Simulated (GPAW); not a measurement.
# Cost against accuracy in the optics of Cr2AsSe

Aim: to see which settings the spectrum of Cr2AsSe depends on, and what each costs.

Main program and level: GPAW 26.7.0; DFT, revPBE, plane-wave PAW (GPAW data sets), scalar-relativistic, RPA, optical limit.

## (1) The starting structure

Symmetry: P-6m2, No. 187, hexagonal system. Conventional cell: a = 3.766 Å, b = 3.766 Å, c = 6.234 Å, α = 90.00°, β = 90.00°, γ = 120.00°. Nearest to Se lie 6 Cr at 2.70 Å. Nearest to As lie 6 Cr at 2.65 Å. Nearest to Cr lie 3 As at 2.65 Å and 3 Se at 2.70 Å. Farther neighbours and most contacts between anions are not listed.

## (2) Ground state

The self-consistent density comes first; it also tells whether there is a gap, which decides the occupations and the need for a Drude term.

This step: DFT, revPBE, plane-wave PAW (GPAW data sets), scalar-relativistic, ground state (GPAW 26.7.0).

gs.py

```python
from ase import Atoms
from ase.dft.bandgap import bandgap
from gpaw import GPAW, PW, FermiDirac

atoms = Atoms(['Se', 'As', 'Cr', 'Cr'],
              cell=[[3.766158715388, 0.000000000000, 0.000000000000],
                    [-1.883079357694, 3.261589122210, 0.000000000000],
                    [0.000000000000, 0.000000000000, 6.234445000000]],
              scaled_positions=[[0.333333333333, 0.666666666667, 0.000000000000],
                                [0.666666666667, 0.333333333333, 0.500000000000],
                                [0.000000000000, 0.000000000000, 0.257997000000],
                                [0.000000000000, 0.000000000000, 0.742003000000]],
              pbc=[True, True, True])
atoms.set_initial_magnetic_moments([0.0, 0.0, 3.0, 3.0])
atoms.calc = GPAW(mode=PW(450), xc='revPBE', kpts={'size': (7, 7, 4), 'gamma': True},
                  occupations=FermiDirac(0.05), maxiter=150, txt='gs.txt')
print('energy (eV)', atoms.get_potential_energy())
print('Fermi level (eV)', atoms.calc.get_fermi_level())
print('valence electrons', atoms.calc.get_number_of_electrons())
print('gap (eV)', bandgap(atoms.calc, output=None)[0])
print('direct gap (eV)', bandgap(atoms.calc, direct=True, output=None)[0])
print('moments', atoms.get_magnetic_moments().round(3).tolist())
atoms.calc.write('gs.gpw')
```

The run is started by

```sh
OMP_NUM_THREADS=1 python gs.py
```

Numbers of over 12 decimals in the logs are rounded to 6 here.

Output:

```text
__  _  _
 | _ |_)|_||  |
 |__||  | ||/\| - 26.7.0

Versions:
  Python: 3.12.14
  ASE:    3.29.0
  Numpy:  2.5.5
  Scipy:  1.18.1
  Libxc:  7.0.0

Input parameters:
  mode=PW(ecut=450.000000),
  kpts=MonkhorstPack(size=(7, 7, 4), gamma=True),
  maxiter=150,
  occupations=Occupations(name='fermi-dirac', width=0.05, fixmagmom=False),
  xc=XC(name='revPBE')

Diagonalizing LCAO Hamiltonian
Converting LCAO to pw mode

[...]
|         18 |        10.147 |     0.000 |        11.714 |     0.000 |
|        ... |               |           |               |           |
|         21 |        13.997 |     0.000 |        14.617 |     0.000 |

No gap
No difference between direct/indirect transitions

--- standard output ---
energy (eV) -26.713686
Fermi level (eV) 7.335243
valence electrons 23.0
gap (eV) 0.0
direct gap (eV) 0.0
moments [-0.087, -0.192, 3.225, 3.225]
[key lines of the parts left out:]
Converged in 13 steps
Free energy:     -26.720289
dipole moment: (-9.036469, -15.589391, -22.913441)  # |e|*Ang
```

Elapsed: 23 s, on 1 thread of Intel Xeon Platinum 8375C at 2.90GHz (Ice Lake), shared host; peak memory 0.2 GiB.

This step gave:

```
energy       : -26.71 eV
Fermi energy : 7.335 eV
electrons    : 23
site moments : -0.087, -0.192, 3.225, 3.225 μB
```

There are states at the Fermi level within the smearing, so the occupations stay smeared and the carriers get a Drude term.

## (3) Bands for the response

At the fixed density, many empty bands are solved on the mesh of the response, since the spectrum sums over them.

This step: DFT, revPBE, plane-wave PAW (GPAW data sets), scalar-relativistic, bands at fixed density (GPAW 26.7.0).

nscf.py

```python
from ase.dft.bandgap import bandgap
from gpaw import GPAW, FermiDirac

calc = GPAW('gs.gpw').fixed_density(kpts={'size': (10, 10, 6), 'gamma': True}, nbands=55, convergence={'bands': 49},
                                    occupations=FermiDirac(0.05), txt='nscf.txt')
print('gap (eV)', bandgap(calc, output=None)[0])
print('direct gap (eV)', bandgap(calc, direct=True, output=None)[0])
print('top band over the Fermi level (eV)', min(calc.get_eigenvalues(kpt=k)[48] for k in range(len(calc.get_ibz_k_points()))) - calc.get_fermi_level())
calc.write('full.gpw', mode='all')
```

The run is started by

```sh
OMP_NUM_THREADS=1 python nscf.py
```

Output:

```text
Diagonalizing LCAO Hamiltonian
Converting LCAO to pw mode
convergence criteria:
- Maximum integral of absolute [eigenst]ate change: 4e-08 eV^2 / valence electron
maximum number of iterations: 150

SCF iterations
|iter     |      energy | eigst |  dens |  magmom |
|iter:   1||             | +3.45 |       |  +6.9444|
|iter:   2||             | +2.24 |       |  +6.9444|
|iter:   3||             | +1.91 |       |  +6.9444|
[...]
[... 25 further cycles ...]
[...]
|iter:  43||             | -7.31 |       |  +6.9444|
|iter:  44||             | -7.40 |       |  +6.9444|
|iter:  45||             | -7.42c|       |  +6.9444|
SCF steps: 45
  __  _  _
 | _ |_)|_||  |
 |__||  | ||/\| - 26.7.0

Versions:
  Python: 3.12.14
  ASE:    3.29.0
  Numpy:  2.5.5
  Scipy:  1.18.1
  Libxc:  7.0.0

Input parameters:
  mode=PW(ecut=450.000000),
  convergence={'bands': 49},
  gpts=array([20, 20, 32]),
  kpts=MonkhorstPack(size=(10, 10, 6), gamma=True),
  maxiter=150,
  nbands=55,
  occupations=Occupations(name='fermi-dirac', width=0.05, fixmagmom=False),
  parallel={},
  xc=XC(name='revPBE')

--- standard output ---
gap (eV) 0.0
direct gap (eV) 0.0
top band over the Fermi level (eV) 21.724609
```

Run time: 4.8 min. Hardware: 1 thread; peak memory 0.37 GiB.

## (4) Dielectric function, RPA

Transitions between filled and empty bands, summed over the zone, give the optical response, so mesh, band count and broadening shape it.

The induced potential is part of this response.

This step: DFT, revPBE, plane-wave PAW (GPAW data sets), scalar-relativistic, RPA, optical limit (GPAW 26.7.0).

df.py

```python
from gpaw.response.df import DielectricFunction

df = DielectricFunction('full.gpw', frequencies={'type': 'nonlinear', 'domega0': 0.03, 'omega2': 8},
                        ecut=50,
                        eta=0.1,
                        nbands=49,
                        rate=0.1,
                        txt='df.txt')
for direction in ['x', 'z']:
    df.get_dielectric_function(xc='RPA', direction=direction, filename=f'df_{direction}.csv')
```

The run is started by

```sh
OMP_NUM_THREADS=1 python df.py
```

Output:

```text
Using integrator: PointIntegrator
NonLinearFrequencyDescriptor(from 0.000 to 40.525 eV, 437 points)
Nonperiodic BCs:  [False False False]
Using integrator: PointIntegrator
NonLinearFrequencyDescriptor(from 0.000 to 40.525 eV, 437 points)
Nonperiodic BCs:  [False False False]
Using integrator: PointIntegrator

Calculating chi0 body with:
    Ground state adapter containing:
    Number of spins: 2
    Number of kpoints: 600
    Number of irreducible kpoints: 56
    Number of completely occupied states: 5
    Number of partially occupied states: 18

[...]
Integral kind: spectral function wings

Calculating drude chi0 with:
    Number of frequency points:437
    Plasma frequency decay rate: 0.1 eV

    Ground state adapter containing:
    Number of spins: 2
    Number of kpoints: 600
    Number of irreducible kpoints: 56
    Number of completely occupied states: 5
    Number of partially occupied states: 18

Symmetries of q_c:
    Direct symmetries (Uq -> q): 12
    Indirect symmetries (TUq -> q): 12
In total 24 allowed symmetries.

56 groups of equivalent kpoints. 90.666667% reduction.

Integral kind: intraband
Plasma frequency:
[[2.12-0.j 0.  +0.j 0.  +0.j]
 [0.  +0.j 2.12-0.j 0.  +0.j]
 [0.  +0.j 0.  +0.j 3.24+0.j]]
```

Elapsed: 31 s, on 1 thread; peak memory 0.38 GiB.

The Im ε has structure finer than the step of the table below, so its rows give means over 1 eV, whole bins alone (the curve runs from 0.305 to 21.6 eV). Peaks (eV: height): E ∥ x 3.8: 9.88.

Sum at mesh points, not converged in k. Table of Im ε by photon energy; means over each step:

```
photon energy (eV)  E ∥ x  E ∥ z
                 1   21.0   25.8
                 2   12.2   8.29
                 3   8.94   8.58
                 4   9.15   9.64
                 5   7.49   7.24
                 6   4.94   4.96
                 7   4.27   4.13
                 8   4.03   4.05
                 9   3.17   2.77
                10   2.78   2.32
                11   2.54   2.41
                12   2.96   2.67
                13   3.37   2.99
                14   3.08   2.95
                15   3.50   3.35
                16   3.30   2.89
                17   1.70   2.11
                18   1.10   1.34
                19  0.644  0.729
                20  0.442  0.477
                21  0.436  0.418
```

## (5) Carrier damping, 0.4 eV

The Drude term's damping is changed.

df.py: that of step 4 with these lines changed.

```diff
@@ -6,5 +6,5 @@
                         nbands=49,
-                        rate=0.1,
+                        rate=0.4,
                         txt='df.txt')
-for direction in ['x', 'z']:
+for direction in ['x']:
     df.get_dielectric_function(xc='RPA', direction=direction, filename=f'df_{direction}.csv')
```

The run is started by

```sh
OMP_NUM_THREADS=1 python df.py
```

Output:

```text
Using integrator: PointIntegrator
NonLinearFrequencyDescriptor(from 0.000 to 40.525 eV, 437 points)
Nonperiodic BCs:  [False False False]
Using integrator: PointIntegrator
NonLinearFrequencyDescriptor(from 0.000 to 40.525 eV, 437 points)
Nonperiodic BCs:  [False False False]
Using integrator: PointIntegrator

Calculating chi0 body with:
    Ground state adapter containing:
    Number of spins: 2
    Number of kpoints: 600
    Number of irreducible kpoints: 56
    Number of completely occupied states: 5
    Number of partially occupied states: 18

[...]
Integral kind: spectral function wings

Calculating drude chi0 with:
    Number of frequency points:437
    Plasma frequency decay rate: 0.4 eV

    Ground state adapter containing:
    Number of spins: 2
    Number of kpoints: 600
    Number of irreducible kpoints: 56
    Number of completely occupied states: 5
    Number of partially occupied states: 18

Symmetries of q_c:
    Direct symmetries (Uq -> q): 12
    Indirect symmetries (TUq -> q): 12
In total 24 allowed symmetries.

56 groups of equivalent kpoints. 90.666667% reduction.

Integral kind: intraband
Plasma frequency:
[[2.12-0.j 0.  +0.j 0.  +0.j]
 [0.  +0.j 2.12-0.j 0.  +0.j]
 [0.  +0.j 0.  +0.j 3.24+0.j]]
```

Wall time 32 s (1 thread); peak memory 0.38 GiB.

The runs together. Im ε against photon energy; read off at these points:

```
photon energy (eV)  base run  carrier damping, 0.4 eV
               1.0      20.3                        -
               2.0      11.8                     12.1
               3.0      7.72                     7.82
               3.8      9.86                     9.91
               4.0      8.96                     9.00
               5.0      7.29                     7.31
               6.0      4.53                     4.54
               7.0      4.03                     4.03
               8.0      4.11                     4.11
               9.0      3.21                     3.21
              10.0      2.88                     2.88
              11.0      2.52                     2.52
              12.0      2.96                     2.96
              12.8      3.80                     3.80
              13.0      3.37                     3.37
              14.0      3.03                     3.03
              14.7      3.94                     3.94
              15.0      3.13                     3.13
              16.0      3.48                     3.48
              17.0      1.52                     1.52
              18.0      1.09                     1.09
              19.0     0.620                    0.620
              20.0     0.419                    0.419
              21.0     0.467                    0.467
```

The Im ε (base run) has a distinct peak at 3.81 eV. 

## (6) Coarser mesh, 6×6×4

The spectrum is a sum over the zone, so the mesh is the first thing to converge.

This step: DFT, revPBE, plane-wave PAW (GPAW data sets), scalar-relativistic, bands at fixed density (GPAW 26.7.0).

nscf.py: that of step 3 with these lines changed.

```diff
@@ -3,3 +3,3 @@
 
-calc = GPAW('gs.gpw').fixed_density(kpts={'size': (10, 10, 6), 'gamma': True}, nbands=55, convergence={'bands': 49},
+calc = GPAW('gs.gpw').fixed_density(kpts={'size': (6, 6, 4), 'gamma': True}, nbands=55, convergence={'bands': 49},
                                     occupations=FermiDirac(0.05), txt='nscf.txt')
```

The run is started by

```sh
OMP_NUM_THREADS=1 python nscf.py
```

Output:

```text
Diagonalizing LCAO Hamiltonian
Converting LCAO to pw mode
convergence criteria:
- Maximum integral of absolute [eigenst]ate change: 4e-08 eV^2 / valence electron
maximum number of iterations: 150

SCF iterations
|iter     |      energy | eigst |  dens |  magmom |
|iter:   1||             | +3.45 |       |  +6.9444|
|iter:   2||             | +2.23 |       |  +6.9444|
|iter:   3||             | +1.90 |       |  +6.9444|
[...]
[... 34 further cycles ...]
[...]
|iter:  52||             | -7.16 |       |  +6.9444|
|iter:  53||             | -7.30 |       |  +6.9444|
|iter:  54||             | -7.45c|       |  +6.9444|
SCF steps: 54
  __  _  _
 | _ |_)|_||  |
 |__||  | ||/\| - 26.7.0

Versions:
  Python: 3.12.14
  ASE:    3.29.0
  Numpy:  2.5.5
  Scipy:  1.18.1
  Libxc:  7.0.0

Input parameters:
  mode=PW(ecut=450.000000),
  convergence={'bands': 49},
  gpts=array([20, 20, 32]),
  kpts=MonkhorstPack(size=(6, 6, 4), gamma=True),
  maxiter=150,
  nbands=55,
  occupations=Occupations(name='fermi-dirac', width=0.05, fixmagmom=False),
  parallel={},
  xc=XC(name='revPBE')

--- standard output ---
gap (eV) 0.0
direct gap (eV) 0.0
top band over the Fermi level (eV) 21.314274
```

Wall time 2.4 min (1 thread); peak memory 0.25 GiB.

## (7) Dielectric function on the coarser mesh, 6×6×4

A change of the response mesh tests the sum over the zone.

This step: DFT, revPBE, plane-wave PAW (GPAW data sets), scalar-relativistic, RPA, optical limit (GPAW 26.7.0).

df.py: that of step 5 with these lines changed.

```diff
@@ -6,3 +6,3 @@
                         nbands=49,
-                        rate=0.4,
+                        rate=0.1,
                         txt='df.txt')
```

The run is started by

```sh
OMP_NUM_THREADS=1 python df.py
```

Output:

```text
Using integrator: PointIntegrator
NonLinearFrequencyDescriptor(from 0.000 to 40.525 eV, 437 points)
Nonperiodic BCs:  [False False False]
Using integrator: PointIntegrator
NonLinearFrequencyDescriptor(from 0.000 to 40.525 eV, 437 points)
Nonperiodic BCs:  [False False False]
Using integrator: PointIntegrator

Calculating chi0 body with:
    Ground state adapter containing:
    Number of spins: 2
    Number of kpoints: 144
    Number of irreducible kpoints: 21
    Number of completely occupied states: 5
    Number of partially occupied states: 18

[...]
Integral kind: spectral function wings

Calculating drude chi0 with:
    Number of frequency points:437
    Plasma frequency decay rate: 0.1 eV

    Ground state adapter containing:
    Number of spins: 2
    Number of kpoints: 144
    Number of irreducible kpoints: 21
    Number of completely occupied states: 5
    Number of partially occupied states: 18

Symmetries of q_c:
    Direct symmetries (Uq -> q): 12
    Indirect symmetries (TUq -> q): 12
In total 24 allowed symmetries.

21 groups of equivalent kpoints. 85.416667% reduction.

Integral kind: intraband
Plasma frequency:
[[2.39+0.j 0.  -0.j 0.  +0.j]
 [0.  -0.j 2.39+0.j 0.  +0.j]
 [0.  +0.j 0.  +0.j 3.1 +0.j]]
```

The job ended after 20 s (1 thread; peak memory 0.36 GiB).

The sum runs over mesh points 0.32 Å⁻¹ apart with no interpolation, so peaks are partly noise of the mesh, and the Drude plasma energy, a sum over the Fermi surface, isn't converged.

The runs together. Table of Im ε by photon energy; read off at these points:

```
photon energy (eV)  base run  dielectric function on the coarser mesh, 6×6×4
              0.50      39.7                                            44.1
              1.00      20.3                                            15.4
              1.50      13.7                                            14.6
              2.00      11.8                                            16.3
              2.50      11.0                                            11.0
              3.00      7.72                                            8.54
              3.50      9.06                                            9.64
              3.81      9.88                                            9.73
              4.00      8.96                                            9.05
              4.50      9.13                                            9.41
              5.00      7.29                                            7.71
              5.50      6.23                                            5.18
              6.00      4.53                                            5.17
              6.50      4.58                                            3.60
              7.00      4.03                                            4.54
              7.50      4.45                                            5.27
              8.00      4.11                                            4.11
              8.50      3.42                                            2.71
              9.00      3.21                                            2.62
              9.50      2.93                                            2.95
             10.00      2.88                                            2.93
             10.50      2.51                                            2.99
             11.00      2.52                                            2.90
             11.50      2.52                                            2.70
             12.00      2.96                                            2.87
             12.50      3.43                                            3.27
             12.75      3.84                                            3.49
             13.00      3.37                                            3.46
             13.50      2.88                                            2.59
             14.00      3.03                                            3.16
             14.50      3.82                                            3.43
             14.68      3.98                                            3.32
             15.00      3.13                                            3.19
             15.50      3.42                                            3.90
             16.00      3.48                                            3.21
             16.50      2.63                                            2.75
             17.00      1.52                                            1.60
             17.50      1.44                                            1.38
             18.00      1.09                                            1.16
             18.50     0.828                                           0.700
             19.00     0.620                                           0.490
             19.50     0.528                                           0.513
             20.00     0.419                                           0.377
             20.50     0.411                                           0.413
             21.00     0.467                                           0.516
             21.50     0.413                                               -
```

## (8) What came out

In words: The carriers' damping of 0.1 eV is typed, not computed; it shapes the response at the lowest energies. The magnetic state comes from one start and need not be the lowest. The curves end at 22 eV, about where the summed bands run out. In this version of GPAW the matrix elements of the optical limit are incomplete, which can lower ε − 1 by up to a tenth where first-row anions or d states rule, and shift it by more in d metals. GPAW's carrier term has the form −ωp²/(ω + i·rate)², which damps like twice the rate and fails at low energy, so the curves leave the lowest energies out. In the base run the sum runs over mesh points 0.19 Å⁻¹ apart with no interpolation, so peaks are partly noise of the mesh, and the Drude plasma energy, a sum over the Fermi surface, isn't converged.

[Machine, clock and banner lines and Python warnings are left out of the logs.]

[Logs are printed without paths, hosts, clocks, repeated set-up lines and the standing remarks that a program may print on its own settings, such as how far it seeks lower states.]

[Hosts, paths, dates, database ids (printed as entryN), source tags and the programs' standing remarks are cut or masked in the printed files.]
